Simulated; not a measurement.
Sn2SO sheet (Pm):

```xyz
4
Lattice="4.7658 0.0000 0.0000 0.0000 3.6365 0.0000 0.0000 0.0000 17.7400" Properties=species:S:1:pos:R:3 pbc="T T T"
Sn   -0.5666    0.0000   10.2394
Sn    2.4600    1.8183    7.5006
S     0.6496    0.0000    7.9380
O     3.1674    1.8183    9.5410
```

Q: How large are the leading components of χ(2) far below the gap, by density functional theory with PBE, without spin-orbit coupling?

A: By program:

```
component  unnamed, PBE, with local fields (nm·pm/V)
      xxx                                       3.4
      xxz                                       4.8
      xyy                                       4.4
      xzz                                       0.6
      yyz                                       3.5
      zzz                                       0.5
```

Sizes are given without sign. The space group Pm has no centre of inversion. A semilocal gap that is too small makes χ(2) too large.

Note: cells built here by substitution need not match a known phase.

Measured cost of the runs behind these results (PBE, Sn2SO, 4 atoms, cutoff 420 eV), all on 4 threads of Intel Xeon Platinum 8488C (Sapphire Rapids), shared host:

| run | k-mesh | wall time |
| --- | --- | --- |
| cell relaxation | 7×7×1 | 2 min |
| SCF and bands | 6×7×1 | 11 s |
| dielectric response | 6×7×1 | 16 min |

[Logs are printed without paths, hosts, clocks, repeated set-up lines and the standing remarks that a program may print on its own settings, such as how far it seeks lower states.]
